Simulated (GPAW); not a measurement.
## How little is enough? Convergence of the optics of BN

Aim: the k-mesh of the sum at mesh points that the static response and the spectrum of BN need.

Program: GPAW 26.7.0. Level of theory: DFT, PBE, plane-wave PAW (GPAW data sets), scalar-relativistic, RPA, optical limit. Results are calculated unless marked as measured.

The database entry behind the starting cell has ideal inner coordinates that were not refined, so it need not match the best structure at ambient conditions.

**1. Set-up**

It takes space group P6_3mc (No. 186, hexagonal). Conventional cell: a = 2.536 Å, b = 2.536 Å, c = 4.199 Å, α = 90.00°, β = 90.00°, γ = 120.00°. Nearest to N lie 4 B at 1.56 to 1.57 Å. Nearest to B lie 4 N at 1.56 to 1.57 Å. Farther neighbours and most contacts between anions are not listed.

As a file:

```cif
data_structure
_symmetry_space_group_name_H-M 'P6_3mc'
_symmetry_Int_Tables_number 186
_cell_length_a 2.5360
_cell_length_b 2.5360
_cell_length_c 4.1990
_cell_angle_alpha 90.000
_cell_angle_beta 90.000
_cell_angle_gamma 120.000
_cell_volume 23.39
loop_
_atom_site_label
_atom_site_type_symbol
_atom_site_symmetry_multiplicity
_atom_site_Wyckoff_symbol
_atom_site_fract_x
_atom_site_fract_y
_atom_site_fract_z
_atom_site_occupancy
N1 N 2 b 0.33333 0.66667 0.87500 1
B1 B 2 b 0.33333 0.66667 0.50000 1
```

**2. Bands on a coarser mesh, 6×6×3**

At the fixed density, many empty bands are solved on the mesh of the response, since the spectrum sums over them.

Contents of nscf.py:

```python
from ase.dft.bandgap import bandgap
from gpaw import GPAW, FermiDirac

calc = GPAW('gs.gpw').fixed_density(kpts={'size': (6, 6, 3), 'gamma': True}, nbands=30, convergence={'bands': 24},
                                    occupations=FermiDirac(0.001), txt='nscf.txt')
print('gap (eV)', bandgap(calc, output=None)[0])
print('direct gap (eV)', bandgap(calc, direct=True, output=None)[0])
print('top band over the Fermi level (eV)', min(calc.get_eigenvalues(kpt=k)[23] for k in range(len(calc.get_ibz_k_points()))) - calc.get_fermi_level())
calc.write('full.gpw', mode='all')
```

Command:

```bash
$ OMP_NUM_THREADS=1 python nscf.py
```

Numbers of over 12 decimals in the logs are rounded to 6 here.

Output:

```text
Diagonalizing LCAO Hamiltonian
Converting LCAO to pw mode
convergence criteria:
- Maximum integral of absolute [eigenst]ate change: 4e-08 eV^2 / valence electron
maximum number of iterations: 150

SCF iterations
|iter     |      energy | eigst |  dens |
|iter:   1||             | +2.73 |       |
|iter:   2||             | +1.21 |       |
|iter:   3||             | -0.69 |       |
|iter:   4||             | -2.11 |       |
|iter:   5||             | -3.73 |       |
|iter:   6||             | -5.11 |       |
|iter:   7||             | -6.66 |       |
|iter:   8||             | -7.88c|       |
SCF steps: 8
  __  _  _
 | _ |_)|_||  |
 |__||  | ||/\| - 26.7.0

Versions:
  Python: 3.12.14
  ASE:    3.29.0
  Numpy:  2.5.5
  Scipy:  1.18.1
  Libxc:  7.0.0

Input parameters:
  mode=PW(ecut=550.0),
  convergence={'bands': 24},
  gpts=array([14, 14, 24]),
  kpts=MonkhorstPack(size=(6, 6, 3), gamma=True),
  maxiter=150,
  nbands=30,
  occupations=Occupations(name='fermi-dirac', width=0.001, fixmagmom=False),
  parallel={},
  xc=XC(name='PBE')

--- standard output ---
gap (eV) 5.187994
direct gap (eV) 8.362484
top band over the Fermi level (eV) 25.577855
```

The job ended after 6.5 s (1 thread of Arm Neoverse V1, shared host; peak memory 0.14 GiB).

**3. Spectrum**

A change of the response mesh tests the sum over the zone.

Contents of df.py:

```python
from gpaw.response.df import DielectricFunction

df = DielectricFunction('full.gpw', frequencies={'type': 'nonlinear', 'domega0': 0.03, 'omega2': 8},
                        ecut=70,
                        eta=0.12,
                        nbands=24,
                        txt='df.txt')
for direction in ['x']:
    df.get_dielectric_function(xc='RPA', direction=direction, filename=f'df_{direction}.csv')
```

Command:

```bash
$ OMP_NUM_THREADS=1 python df.py
```

Output:

```text
Using integrator: PointIntegrator
NonLinearFrequencyDescriptor(from 0.000 to 57.067 eV, 482 points)
Nonperiodic BCs:  [False False False]
Using integrator: PointIntegrator
NonLinearFrequencyDescriptor(from 0.000 to 57.067 eV, 482 points)
Nonperiodic BCs:  [False False False]

Calculating chi0 body with:
    Ground state adapter containing:
    Number of spins: 1
    Number of kpoints: 108
    Number of irreducible kpoints: 17
    Number of completely occupied states: 8
    Number of partially occupied states: 8

    Linear response parametrization:
    q_c: [0.0, 0.0, 0.0]
[...]
Calculating chi0 optical extensions with:
    Ground state adapter containing:
    Number of spins: 1
    Number of kpoints: 108
    Number of irreducible kpoints: 17
    Number of completely occupied states: 8
    Number of partially occupied states: 8

    Linear response parametrization:
    Number of frequency points: 482
    Planewave cutoff: 70.0
    Number of bands: 24
    Number of planewaves: 35
    Broadening (eta): 0.12
Integrating chi0 head and wings.

Symmetries of q_c:
    Direct symmetries (Uq -> q): 6
    Indirect symmetries (TUq -> q): 6
In total 12 allowed symmetries.

17 groups of equivalent kpoints. 84.259259% reduction.

Integral kind: spectral function wings
```

The job ended after 2.6 s (1 thread; peak memory 0.21 GiB).

The Im ε, E ∥ x has structure finer than the step of the table below, so its rows give means over 0.25 eV, whole bins alone (the curve runs from 0 to 14.0 eV). Peaks (eV: height): 10.735: 24.6, 11.479: 13.9, 13.774: 9.67.

Sum at mesh points, not converged in k; values under the direct gap are tails of Lorentzian lines. Table of Im ε, E ∥ x by photon energy; means over each step:

photon energy (eV), Im ε, E ∥ x and a bar:
```
     0.25        0.0 
     0.50        0.0 
     0.75        0.0 
     1.00        0.0 
     1.25        0.0 
     1.50        0.0 
     1.75        0.0 
     2.00        0.0 
     2.25        0.0 
     2.50        0.0 
     2.75        0.0 
     3.00        0.0 
     3.25        0.0 
     3.50        0.0 
     3.75        0.0 
     4.00        0.0 
     4.25        0.0 
     4.50        0.0 
     4.75        0.0 
     5.00        0.0 
     5.25        0.0 
     5.50        0.0 
     5.75        0.1 
     6.00        0.1 
     6.25        0.1 
     6.50        0.1 
     6.75        0.1 
     7.00        0.1 
     7.25        0.1 
     7.50        0.1 
     7.75        0.2 
     8.00        0.2 
     8.25        0.3 
     8.50        0.6 #
     8.75        0.8 #
     9.00        0.7 #
     9.25        1.7 ##
     9.50        3.6 #####
     9.75        3.3 ####
    10.00        3.9 #####
    10.25        6.9 #########
    10.50       15.3 ####################
    10.75       22.6 ##############################
    11.00       11.9 ################
    11.25        9.8 #############
    11.50       13.2 #################
    11.75       11.2 ###############
    12.00        9.0 ############
    12.25        5.3 #######
    12.50        5.5 #######
    12.75        4.9 #######
    13.00        4.9 #######
    13.25        5.7 ########
    13.50        6.4 #########
    13.75        9.1 ############
```

**4. K-mesh of the sum at mesh points**

A plain sum over mesh points converges slowly, because sharp features of the joint density of states are sampled at few places.

df.py is that of step 3.

Each run of this series follows a band step on its own mesh, and only the first axis is run.

```csv
k-mesh of the sum at mesh points,electronic dielectric constant ε∞ along x,against the last (%),curve against the last (%),time,memory (GiB)
6×6×3,4.518,+1.76,30.2,9.1 s,0.21
9×9×4,4.444,+0.10,17.1,18 s,0.22
9×9×5,4.444,+0.10,14.4,20 s,0.22
12×12×6,4.44,+0.01,11.1,37 s,0.22
12×12×7,4.44,+0.00,8.2,39 s,0.22
18×18×9,4.439,+0.00,0.0,98 s,0.24
```

The curve's departure is the area between Im ε of a run and of the last, over the area under the last, as far as both reach. Times are for 1 thread of Arm Neoverse V1, shared host, the bands' step included.

The Im ε has structure finer than the step of the table below, so its rows give means over 0.5 eV, whole bins alone (the curve runs from 0 to 14.0 eV). Peaks (eV: height): 6×6×3 10.74: 24.6, 11.48: 13.9, 13.77: 9.67; 12×12×6 10.66: 13.6, 11.56: 13.6; 18×18×9 11.03: 13.4.

The runs together. Table of Im ε by photon energy; means over each step:

```csv
photon energy (eV),6×6×3,12×12×6,18×18×9
0.5,0.00268,0.00255,0.00255
1.0,0.00543,0.00515,0.00515
1.5,0.00829,0.00787,0.00786
2.0,0.0114,0.0108,0.0108
2.5,0.0147,0.0139,0.0139
3.0,0.0184,0.0174,0.0174
3.5,0.0227,0.0214,0.0214
4.0,0.0276,0.0260,0.0260
4.5,0.0336,0.0314,0.0314
5.0,0.0408,0.0381,0.0380
5.5,0.0499,0.0463,0.0463
6.0,0.0618,0.0569,0.0569
6.5,0.0779,0.0712,0.0711
7.0,0.101,0.0912,0.0911
7.5,0.138,0.122,0.122
8.0,0.216,0.180,0.179
8.5,0.587,0.399,0.391
9.0,0.858,0.882,0.925
9.5,3.31,2.14,2.00
10.0,4.13,4.14,4.43
10.5,15.4,10.9,9.58
11.0,13.5,10.5,12.9
11.5,12.3,12.6,11.6
12.0,8.75,11.6,11.3
12.5,5.28,9.32,9.15
13.0,4.98,8.07,7.46
13.5,6.87,7.35,7.63
```

From 9×9×4 on, the result stays within 1 % of the last run, at 18 % of its time. The curve still moves by 8 % between the last two runs.

**5. What came out**

* k-mesh of the sum at mesh points: 9×9×4 (4.444, 18 s)

**Reading.** Settings that hold the static response within 1 %: k-mesh of the sum at mesh points: 9×9×4. The cheapest run is off by 1.8 %. The other settings weren't varied here. Convergence concerns the numerics only. Excitons and phonon-assisted transitions are missing; PBE gaps are as a rule too small, which pulls the onset down and ε∞ up. In the base run the sum runs over mesh points 0.50 Å⁻¹ apart with no interpolation, so peaks are partly noise of the mesh and static values carry its error.

[Machine, clock and banner lines and Python warnings are left out of the logs.]

[Logs are printed without paths, hosts, clocks, repeated set-up lines and the standing remarks that a program may print on its own settings, such as how far it seeks lower states.]

[Hosts, paths, dates, database ids (printed as entryN), source tags and the programs' standing remarks are cut or masked in the printed files.]
